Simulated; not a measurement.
## YS (Fm-3m): phonons and vibrational spectra

Wanted: phonon frequencies of YS (Fm-3m) and what follows from them.

Calculated with an electronic-structure code; DFT PBEsol, scalar-relativistic, plane waves, PAW.

### 1. Set-up

The structure is cubic, space group Fm-3m (No. 225). The conventional cell has a = 5.487 Å, b = 5.487 Å, c = 5.487 Å, α = 90.00°, β = 90.00°, γ = 90.00°. Y has 6 S at 2.74 Å nearest. Nearest to S lie 6 Y at 2.74 Å. Farther neighbours and most contacts between anions are not listed.

### 2. Bringing the structure to rest

The cell and atoms are relaxed, since residual forces and stress would shift the frequencies.

The input, input.yaml:

```yaml
crystal:
  lattice:
    - [0.0, 2.74365, 2.74365]
    - [2.74365, 0.0, 2.74365]
    - [2.74365, 2.74365, 0.0]
  atoms:
    - { symbol: "Y", position: [0.5, 0.5, 0.5] }
    - { symbol: S, position: [0.0, 0.0, 0.0] }
kpoints:
  mp_grid: { grid: [16, 16, 16] }
hamiltonian:
  xc: pbesol
scf:
  occupations: { method: gaussian, width: 0.1 }
output:
  forces: true
  stress: true
  eigenvalues: true
  write_density: true
  write_potential: true
  elf: true
  volumetric_format: npy
relax:
  adjacent_minimum: "off"
  f_tol: 0.005
  max_steps: 80
  cell: { stress_tol: 0.05 }
```

On the command line:

```
dft run input.yaml --threads 4 --pin off --max-ram 7168MiB --backend cpu --events-out ev --progress --plain --runs-dir out
```

Numbers of over 12 decimals in the logs are rounded to 6 here.

Log:

```text
Engine: dft, aarch64-unknown-linux-gnu
Pseudopotentials: kind: paw
Pseudopotential: Y, paw, valence charge 11, recommended cutoff 420 eV (normal), Y.paw
Pseudopotential: S, paw, valence charge 6, recommended cutoff 420 eV (normal), S.paw
Functional definition: PBEsol
  exchange = pbesol_x
  correlation = pbesol_c
Crystal: 2 atoms, lattice volume = 41.306 Å³
Basis set: ecut = 420 eV, 869 PW (Γ), exchange–correlation on 54×54×54 points (8 copies of the dense FFT grid, shifted against one another)
Bands: 13, of which v1, the nominal top of the filled ones, is band 9 counted from 1 (8 counted from 0)
Symmetry: 48 space group operations
Space group: Fm-3m (ITA 225), of the structure as read, at distance tolerance 3.5e-5 Å
k-points: 145 of 4096
Non-local potential: Y, projectors of the file, l = 0: 3, l = 1: 2, l = 2: 2, l = 3: 1
Non-local potential: S, projectors of the file, l = 0: 2, l = 1: 2, l = 2: 2
PAW form: soft (Blöchl's): semilocal exchange-correlation on the pseudo side does not see the compensation charge
PAW frozen core: Y, regenerated for the run's functional, and the local potential with it (the file was generated under x = pbe(κ = 0.804, μ = 0.219515), c = pbe(β = 0.066725))
PAW frozen core: S, regenerated for the run's functional, and the local potential with it (the file was generated under x = pbe(κ = 0.804, μ = 0.219515), c = pbe(β = 0.066725))
PAW one-centre angular grid: Y, 590 points (default); XC on 64 Gauss nodes
PAW one-centre angular grid: S, 110 points (default); XC on 64 Gauss nodes
Initial density: superposition of atomic densities (neutral atoms: chi_scale 0, normalization atom), corrected by the library's trained network
Initial wavefunctions: pseudopotential atomic-orbital guess
Functional: x = pbesol(κ = 0.804, μ = 0.123457), c = pbesol(β = 0.046)
SCF iter   1: F=—  HF=-4684.264372 eV  |F-HF|=—  |Δ(HF+E_count)|=         —  Δρ=3.54e-3  dr2=7.34e-3  ethr=1.77e-3  ⟨swp⟩=5.6  Hψ=10518  notcnv=0
preconditioner: auto → Kerker (q_TF=auto, 2.353 Å⁻¹)  [metal: Δε(μ)=0.026 eV  Ē_g=9.274 eV  σ=0.100 eV  W_gap=0.15  n_scr=14 (ndim 8)  ℏωp=17.3 eV  f_vac=0.000  D(μ)=0.81/eV (n_scr^D=0)]
SCF iter   2: F=—  HF=-4684.260606 eV  |F-HF|=—  |Δ(HF+E_count)|=   3.77e-3  Δρ=2.27e-3  dr2=3.34e-3  ethr=4.32e-5  ⟨swp⟩=1.9  Hψ=3627  notcnv=0
SCF iter   3: F=—  HF=-4684.260004 eV  |F-HF|=—  |Δ(HF+E_count)|=   6.02e-4  Δρ=1.22e-3  dr2=9.14e-4  ethr=1.96e-5  ⟨swp⟩=2.0  Hψ=2505  notcnv=0
SCF iter   4: F=—  HF=-4684.259717 eV  |F-HF|=—  |Δ(HF+E_count)|=   2.87e-4  Δρ=1.60e-4  dr2=9.43e-6  ethr=5.38e-6  ⟨swp⟩=2.0  Hψ=2436  notcnv=0
SCF iter   5: F=—  HF=-4684.259706 eV  |F-HF|=—  |Δ(HF+E_count)|=   1.17e-5  Δρ=6.09e-5  dr2=2.62e-6  ethr=5.55e-8  ⟨swp⟩=2.0  Hψ=2505  notcnv=0
SCF iter   6: F=—  HF=-4684.259705 eV  |F-HF|=—  |Δ(HF+E_count)|=   5.33e-8  Δρ=4.52e-5  dr2=1.53e-6  ethr=1.54e-8  ⟨swp⟩=1.0  Hψ=1841  notcnv=0
SCF iter   7: F=—  HF=-4684.259705 eV  |F-HF|=—  |Δ(HF+E_count)|=   3.19e-7  Δρ=1.99e-5  dr2=2.94e-7  ethr=9.00e-9  ⟨swp⟩=2.0  Hψ=2257  notcnv=0
SCF iter   8: F=-4684.259705 eV  HF=-4684.259705 eV  |F-HF|=2.40e-9  |Δ(HF+E_count)|=   8.79e-8  Δρ=2.05e-6  dr2=3.09e-9  ethr=5.88e-10  ⟨swp⟩=9.0  Hψ=10530  notcnv=0
SCF 1 converged in 8 iterations: F = -4684.259705 eV  dr2 = 3.09e-9
  greatest PAW one-centre occupation: 0.992 electrons in one spin orbital (limit 2), on the Y atom at site 0 (counted from 0), in its partial waves of l = 0
relax step   1: F+E_penalty+E_count = -4684.25970507 eV  Δ(F+E_penalty+E_count) = +0.000e0 eV  max|allowed force component| = 1.989e-29 eV/Å  Δτ_max = 0.0000 Å  P = -1.538 GPa  Ω = 41.306 Å³  (8 SCF iters, dr2 threshold 1.00e-7 eV, accepted)
Crystal: 2 atoms, lattice volume = 40.028 Å³
Basis set: ecut = 420 eV, 749 PW (Γ), exchange–correlation on 54×54×54 points (8 copies of the dense FFT grid, shifted against one another)
Initial density: handed on by an earlier stage of this run
Initial wavefunctions: those handed on with the density
iter 1 solved again at ethr=1.30e-6 eV; its pass at ethr=3.10e-3 eV (dr2=2.20e-4 eV) is discarded
SCF iter   1: F=—  HF=-4684.259458 eV  |F-HF|=—  |Δ(HF+E_count)|=         —  Δρ=6.60e-4  dr2=2.49e-4  ethr=1.30e-6  ⟨swp⟩=2.1  Hψ=13055  notcnv=0
preconditioner: auto → Kerker (q_TF=auto, 2.365 Å⁻¹)  [metal: Δε(μ)=0.021 eV  Ē_g=9.477 eV  σ=0.100 eV  W_gap=0.12  n_scr=14 (ndim 8)  ℏωp=17.6 eV  f_vac=0.000  D(μ)=0.78/eV (n_scr^D=0)]
SCF iter   2: F=—  HF=-4684.259411 eV  |F-HF|=—  |Δ(HF+E_count)|=   4.74e-5  Δρ=4.38e-4  dr2=1.11e-4  ethr=1.30e-6  ⟨swp⟩=1.0  Hψ=1885  notcnv=0
SCF iter   3: F=—  HF=-4684.259369 eV  |F-HF|=—  |Δ(HF+E_count)|=   4.15e-5  Δρ=7.07e-5  dr2=2.51e-6  ethr=6.50e-7  ⟨swp⟩=2.8  Hψ=3040  notcnv=0
SCF iter   4: F=-4684.259369 eV  HF=-4684.259369 eV  |F-HF|=3.60e-8  |Δ(HF+E_count)|=   5.00e-8  Δρ=1.26e-5  dr2=7.75e-8  ethr=1.18e-9  ⟨swp⟩=6.4  Hψ=11957  notcnv=0
SCF 2 converged in 4 iterations: F = -4684.259369 eV  dr2 = 7.75e-8
relax step   2: F+E_penalty+E_count = -4684.25936905 eV  Δ(F+E_penalty+E_count) = +3.360e-4 eV  max|allowed force component| = 9.993e-30 eV/Å  Δτ_max = 0.0000 Å  P = +1.724 GPa  Ω = 40.028 Å³  energy of the carried Pulay correction = +4.124e-5 eV  (4 SCF iters, dr2 threshold 2.00e-7 eV, rejected (line search))
Crystal: 2 atoms, lattice volume = 40.693 Å³
Basis set: ecut = 420 eV, 821 PW (Γ), exchange–correlation on 54×54×54 points (8 copies of the dense FFT grid, shifted against one another)
iter 1 solved again at ethr=3.90e-7 eV; its pass at ethr=3.10e-3 eV (dr2=6.63e-5 eV) is discarded
SCF iter   1: F=—  HF=-4684.262819 eV  |F-HF|=—  |Δ(HF+E_count)|=         —  Δρ=3.51e-4  dr2=7.21e-5  ethr=3.90e-7  ⟨swp⟩=2.0  Hψ=12608  notcnv=0
preconditioner: auto → Kerker (q_TF=auto, 2.359 Å⁻¹)  [metal: Δε(μ)=0.028 eV  Ē_g=9.404 eV  σ=0.100 eV  W_gap=0.16  n_scr=14 (ndim 8)  ℏωp=17.5 eV  f_vac=0.000  D(μ)=0.79/eV (n_scr^D=0)]
SCF iter   2: F=—  HF=-4684.262794 eV  |F-HF|=—  |Δ(HF+E_count)|=   2.51e-5  Δρ=2.32e-4  dr2=3.18e-5  ethr=3.90e-7  ⟨swp⟩=1.0  Hψ=1885  notcnv=0
SCF iter   3: F=—  HF=-4684.262785 eV  |F-HF|=—  |Δ(HF+E_count)|=   9.58e-6  Δρ=3.82e-5  dr2=7.52e-7  ethr=1.87e-7  ⟨swp⟩=2.8  Hψ=3041  notcnv=0
SCF iter   4: F=—  HF=-4684.262786 eV  |F-HF|=—  |Δ(HF+E_count)|=   1.39e-6  Δρ=7.08e-6  dr2=2.70e-8  ethr=4.42e-9  ⟨swp⟩=2.5  Hψ=3131  notcnv=0
SCF iter   5: F=—  HF=-4684.262786 eV  |F-HF|=—  |Δ(HF+E_count)|=   3.79e-9  Δρ=1.93e-6  dr2=1.05e-9  ethr=1.59e-10  ⟨swp⟩=2.4  Hψ=2970  notcnv=0
SCF iter   6: F=—  HF=-4684.262786 eV  |F-HF|=—  |Δ(HF+E_count)|=  4.49e-10  Δρ=4.77e-7  dr2=7.40e-11  ethr=6.20e-12  ⟨swp⟩=2.2  Hψ=2905  notcnv=0
SCF iter   7: F=-4684.262786 eV  HF=-4684.262786 eV  |F-HF|=1.82e-12  |Δ(HF+E_count)|=  1.82e-11  Δρ=6.35e-8  dr2=9.04e-13  ethr=1.00e-12  ⟨swp⟩=5.0  Hψ=7041  notcnv=0
SCF 3 converged in 7 iterations: F = -4684.262786 eV  dr2 = 9.04e-13
relax step   3: F+E_penalty+E_count = -4684.26278598 eV  Δ(F+E_penalty+E_count) = -3.081e-3 eV  max|allowed force component| = 9.006e-30 eV/Å  Δτ_max = 0.0000 Å  P = -0.043 GPa  Ω = 40.693 Å³  energy of the carried Pulay correction = +1.961e-5 eV  (7 SCF iters, accepted)
Initial wavefunctions: pseudopotential atomic-orbital guess (no wavefunctions were taken with the density)
iter 1 solved again at ethr=2.31e-6 eV; its pass at ethr=3.10e-3 eV (dr2=3.93e-4 eV) is discarded
SCF iter   1: F=—  HF=-4684.262776 eV  |F-HF|=—  |Δ(HF+E_count)|=         —  Δρ=6.96e-6  dr2=1.53e-8  ethr=2.31e-6  ⟨swp⟩=2.2  Hψ=14920  notcnv=0
eigensolver tolerance schedule: the retry pair's looser diagonalisation over-reported the residual by 25634.62 of it (diagonalisation noise at an unbounded share of the residual, at the tolerance the schedule requests for it); recorded, not acted on — ethr = c·dr2/N_el stays at c = 1.0e-1
preconditioner: auto → Kerker (q_TF=auto, 2.359 Å⁻¹)  [metal: Δε(μ)=0.027 eV  Ē_g=9.400 eV  σ=0.100 eV  W_gap=0.15  n_scr=14 (ndim 8)  ℏωp=17.5 eV  f_vac=0.000  D(μ)=0.79/eV (n_scr^D=0)]
SCF iter   2: F=—  HF=-4684.262766 eV  |F-HF|=—  |Δ(HF+E_count)|=   1.07e-5  Δρ=3.85e-6  dr2=5.01e-9  ethr=9.02e-11  ⟨swp⟩=3.2  Hψ=3932  notcnv=0
SCF iter   3: F=—  HF=-4684.262766 eV  |F-HF|=—  |Δ(HF+E_count)|=  6.06e-10  Δρ=2.65e-6  dr2=1.90e-9  ethr=2.95e-11  ⟨swp⟩=1.0  Hψ=1885  notcnv=0
SCF iter   4: F=-4684.262766 eV  HF=-4684.262766 eV  |F-HF|=0.00e0  |Δ(HF+E_count)|=  6.55e-11  Δρ=2.76e-7  dr2=9.07e-12  ethr=1.00e-12  ⟨swp⟩=4.4  Hψ=8767  notcnv=0
SCF 4 converged in 4 iterations: F = -4684.262766 eV  dr2 = 9.07e-12
relax step   4: F+E_penalty+E_count = -4684.26276561 eV  Δ(F+E_penalty+E_count) = +2.038e-5 eV  max|allowed force component| = 4.536e-30 eV/Å  Δτ_max = 0.0000 Å  P = -0.043 GPa  Ω = 40.693 Å³  stress off target by 4.25e-2 GPa  SCF on the basis re-selected at this cell (its energy is not comparable with the rows above)  (4 SCF iters)
basis re-selected at this cell: Δ(F+E_penalty+E_count) = +2.038e-5 eV, ΔP = +0.000 GPa vs the last step (what re-selecting the basis moved, of the pressure what is left beyond the Pulay correction that the steps carried, after the strain that the cell walked since its last selection, with what the two solves' SCF thresholds leave and, on support functions, any second-order correction that the steps lacked; it is no m [...]
SCF converged after 4 iterations
Free energy (F): -4684.262766 eV
Harris-Foulkes:  -4684.262766 eV  (|F-HF|=0.00e0)
Internal energy: -4684.258797 eV  (E = F + TS)
E sigma→0 (E₀):  -4684.260781 eV
Entropy (-TS):   -0.003969 eV (-1.984 meV/atom)
Fermi energy:    12.515439 eV
--- Per-component energies (eV) ---
  E_band       = -74.064903
  E_kinetic    = 417.134504
  E_local      = -605.915289  (includes V_loc(G=0)·N_el)
  E_nonlocal   = 79.626185
  E_hartree    = 192.248407
  E_xc         = -270.951833
  E_vxc        = -289.749220  (∫ρ·V_xc dr)
  E_paw        = -3357.741790  (= ΣΔE_a)
  E_vpaw       = -59.657889  (= ΣTr[D̂ρ^β])
  E_aug_tail   = 0.000004  (compensation charges beyond the density's cutoff)
  E_ewald      = -1138.869706
  E_core_change = 0.210722  (= ΣΔE_core)
  E_smearing   = -0.003969  (= −TS)
  E_closure    = 0.000000  (closes the sum)
  Σ components = -4684.262766   (vs F -4684.262766, Δ=0.00e0)
--- Forces (eV/Å), atoms counted from 1 ---
  atom   1  Y      0.00000000    -0.00000000    -0.00000000
  atom   2  S      0.00000000    -0.00000000     0.00000000
  max |Σ_I F_I| component: 1.20e-29 eV/Å
--- Stress (GPa, compression-positive) ---
       -0.042542      -0.000000      -0.000000
       -0.000000      -0.042542      -0.000000
       -0.000000      -0.000000      -0.042542
  P = ⅓ Tr σ = -0.0425 GPa (-0.425 kbar)
--- Band table (eV; the first three rows and the last of 145) ---
  k-point 0: bands = [... 5 lower, 9.1368, 9.1368, 9.1368, 12.3075, 12.3075, 12.3075, 13.1651, 13.1651]
  k-point 1: bands = [... 5 lower, 8.8923, 9.0096, 9.0096, 12.3662, 12.3925, 12.3925, 13.3583, 13.3583]
  k-point 2: bands = [... 5 lower, 8.3062, 8.6980, 8.6980, 12.4760, 12.6224, 12.6224, 13.8890, 13.8890]
  k-point 144: bands = [... 5 lower, 7.0319, 7.2990, 7.2990, 13.3703, 13.3703, 15.3594, 16.0274, 16.4603]
--- Relaxed structure (3 steps of the walk, 2 accepted, 1 SCFs on fresh bases) ---
  F+E_penalty+E_count = -4684.26276561 eV   max|allowed force component| = 4.536e-30 eV/Å   (the final SCF, on the basis selected at the relaxed cell)
  cell:  # Å, volume = 40.6934 Å³
    - [0, 2.730013, 2.730013]
    - [2.730013, 0, 2.730013]
    - [2.730013, 2.730013, 0]
  atoms:
    - { symbol: Y, position: [0.5, 0.5, 0.5] }
    - { symbol: S, position: [0, 0, 0] }
```

The job ended after 4.2 s (4 threads of Arm Neoverse V2, shared host; peak memory 0.4 GiB).

This run has no spin polarisation although its electron count is odd.

The steps of the relaxation:

```
step  energy less that of the first step (eV)  largest force component (eV/Å)  pressure (GPa)  volume (Å³)
   1                                   0.0000                          0.0000           -1.54        41.31
   2                                   0.0003                          0.0000            1.72        40.03
   3                                  -0.0031                          0.0000           -0.04        40.69
  4*                                  -0.0031                          0.0000           -0.04        40.69
```

Relaxation steps marked * repeat the geometry before them on a plane-wave basis chosen anew for their cell, so energy and pressure can jump there. Relaxation step 2 was tried and not accepted.

Forces are held to the 48 operations that the run works with; a distortion that breaks them can't arise in this run.

```
conventional cell, symmetrised  before  after  change
                         a (Å)   5.487  5.460  -0.5 %
                         b (Å)   5.487  5.460  -0.5 %
                         c (Å)   5.487  5.460  -0.5 %
              volume (Å³/atom)   20.65  20.35  -1.5 %
```

The relaxed structure:

```xyz
2
Lattice="0.0000 2.7300 2.7300 2.7300 0.0000 2.7300 2.7300 2.7300 0.0000" Properties=species:S:1:pos:R:3 pbc="T T T"
Y     2.7300    2.7300    2.7300
S     0.0000    0.0000    0.0000
```

Numbers from this step:

- pressure: -0.04254 GPa
- volume per atom: 20.35 Å³
- gap on the k-mesh: 0 eV

Valence density in the ac plane of the conventional cell at fractional y = 0.000, with atoms of Y and S within 0.2 Å of it. It is the smooth field of the valence electrons, not physical close to the nuclei.

Ten even steps from '_' (0.1 e/Å³) to '@' (3.5 e/Å³), each cell a mean:
```
..::..____--%%@@@@++..__..::::
::::..____..==**++::______..::
....__________....__________..
______________________________
..____________....__________..
**--..____..::::::..______::++
@@##::____..::..::::..__..++@@
@@%%--____::::__..::..__..**@@
@@**::____..::::::::______==%%
--::________..::....______..--
______________________________
______________________________
::..________::--::..______....
::::..____::**%%##--____..::::
__::::____--@@@@@@**..__..::..
```
Columns run along a (5.5 Å), rows up along c (5.5 Å), edges of the conventional cell, whose origin can differ from the input's. Atoms in or near the plane, at fractional coordinates: Y at (0.50, 0.00), Y at (0.00, 0.50), S at (0.00, 0.00), S at (0.50, 0.50).

ELF in the ac plane of the conventional cell at fractional y = 0.000, with atoms of Y and S within 0.2 Å of it. It is the smooth field of the valence electrons, not physical close to the nuclei.

Ten even steps from '_' (0.09) to '@' (0.83), each cell a mean:
```
::##@@++..##@@##@@@@--::%%@@==
@@@@@@==__==%%@@@@##..::##@@@@
%%%%**::____--==--..__..++##%%
::::..____..::::::....__..::::
--::____--**%%%%%%##++..__..--
@@%%--__++@@@@@@@@@@##....##@@
%%@@**..**@@##::==@@%%::--@@@@
**@@##..**@@**__::@@%%::==@@##
@@@@++__++@@%%**##@@%%::--%%@@
##**..__==%%@@@@@@@@**..__==##
..______::==++****++--______..
++++==..______....______::==++
@@@@%%==__..++##**--__..**@@@@
**@@@@++__**@@@@@@%%::::%%@@##
__**@@++..##@@**%%@@--::%%@@::
```
Columns run along a (5.5 Å), rows up along c (5.5 Å), edges of the conventional cell, whose origin can differ from the input's. Atoms in or near the plane, at fractional coordinates: Y at (0.50, 0.00), Y at (0.00, 0.50), S at (0.00, 0.00), S at (0.50, 0.50).

Electrostatic potential energy in the ac plane of the conventional cell at fractional y = 0.000, with atoms of Y and S within 0.2 Å of it. With pseudopotentials it is smooth inside the atoms' cores, unlike the true potential.

Values in eV, 15 rows by 15 columns, each cell a mean:
```
-22 -25  -3   9   4 -17 -41 -48 -46 -29  -3   8   5 -17 -25
-20  -9   6  11   8  -4 -23 -34 -30 -12   4  10  10  -1 -17
  4   8  11  13  11   7   0  -6  -3   4   9  12  12  10   5
  8   9  11  13  13  11   9   7   8  10  12  13  12  10   8
 -4   1   7  11  13  11   8   4   6  10  12  12   9   4  -3
-32 -21  -2   8  11   6  -9 -19 -15   0  10  10   4 -12 -29
-47 -39 -14   5   9  -4 -25 -23 -26 -15   6   8  -3 -30 -46
-48 -43 -18   4   8  -7 -26 -17 -23 -19   4   7  -6 -34 -48
-43 -33  -9   6  10   1 -20 -26 -25  -9   8   9   0 -23 -41
-20 -10   3  10  12   9   1  -7  -4   6  11  11   7  -4 -17
  3   6  10  12  13  12  10   8   9  11  13  13  11   8   4
  8  10  12  13  12  10   6   4   5   8  11  13  13  11   9
 -6   2  10  12  10   3  -9 -18 -14  -2   7  11  11   6  -3
-26 -18   2  10   6 -10 -33 -43 -39 -21   1   9   8  -9 -25
-18 -26  -6   8   3 -20 -43 -48 -47 -32  -4   8   4 -20 -22
```
Columns run along a (5.5 Å; values clipped at the 3rd and 97th percentile), rows up along c (5.5 Å), edges of the conventional cell, whose origin can differ from the input's. Atoms in or near the plane, at fractional coordinates: Y at (0.50, 0.00), Y at (0.00, 0.50), S at (0.00, 0.00), S at (0.50, 0.50).

In this step the volume went from 20.65 to 20.35 Å³/atom.

### 3. Tight relaxation

Phonons need a cell at rest on their own settings, so the relaxation is repeated with tight tolerances on forces and stress on the k mesh and occupations of the first response run.

The input, input.yaml:

```yaml
crystal:
  lattice:
    - [0.0, 2.7300125261, 2.7300125261]
    - [2.7300125261, 0.0, 2.7300125261]
    - [2.7300125261, 2.7300125261, 0.0]
  atoms:
    - { symbol: "Y", position: [0.5, 0.5, 0.5] }
    - { symbol: S, position: [0.0, 0.0, 0.0] }
kpoints:
  mp_grid: { grid: [16, 16, 16] }
hamiltonian:
  xc: pbesol
scf:
  occupations: { method: methfessel_paxton, width: 0.2 }
output:
  forces: true
  stress: true
  eigenvalues: true
relax:
  adjacent_minimum: "off"
  f_tol: 0.001
  max_steps: 60
  cell: { stress_tol: 0.01 }
```

Log:

```text
[...]
Crystal: 2 atoms, lattice volume = 40.693 Å³
Basis set: ecut = 420 eV, 821 PW (Γ), exchange–correlation on 54×54×54 points (8 copies of the dense FFT grid, shifted against one another)
Bands: 13, of which v1, the nominal top of the filled ones, is band 9 counted from 1 (8 counted from 0)
Symmetry: 48 space group operations
[...]
k-points: 145 of 4096
[...]
k-point 144: bands = [... 5 lower, 7.0379, 7.3058, 7.3058, 13.3780, 13.3780, 15.3688, 16.0377, 16.4703]
--- Relaxed structure (3 steps of the walk, 3 accepted, 1 SCFs on fresh bases) ---
[...]
cell:  # Å, volume = 40.6715 Å³
    - [0, 2.729523, 2.729523]
    - [2.729523, 0, 2.729523]
    - [2.729523, 2.729523, 0]
  atoms:
    - { symbol: Y, position: [0.5, 0.5, 0.5] }
    - { symbol: S, position: [0, 0, 0] }
[key lines of the parts left out:]
SCF converged after 9 iterations
Free energy (F): -4684.260539 eV
Fermi energy:    12.527541 eV
P = ⅓ Tr σ = -0.0001 GPa (-0.001 kbar)
```

Run time: 3.9 s. Hardware: 4 threads; peak memory 0.4 GiB; 14 s of CPU time.

Little changed from the start: no atom moved by 0.005 Å and no cell edge by 0.1 %.

This step gave:

```yaml
pressure: -7.97e-5 GPa
volume_per_atom: 20.34 Å³
```

The forces vanish by symmetry and the pressure is 0.000 GPa, within the tolerances set. The cell now holds 20.34 Å³/atom.

[end of part 1 of 2]

[Logs are printed without paths, hosts, clocks, repeated set-up lines and the standing remarks that a program may print on its own settings, such as how far it seeks lower states.]

[Hosts, paths, dates, database ids (printed as entryN), source tags and the programs' standing remarks are cut or masked in the printed files.]
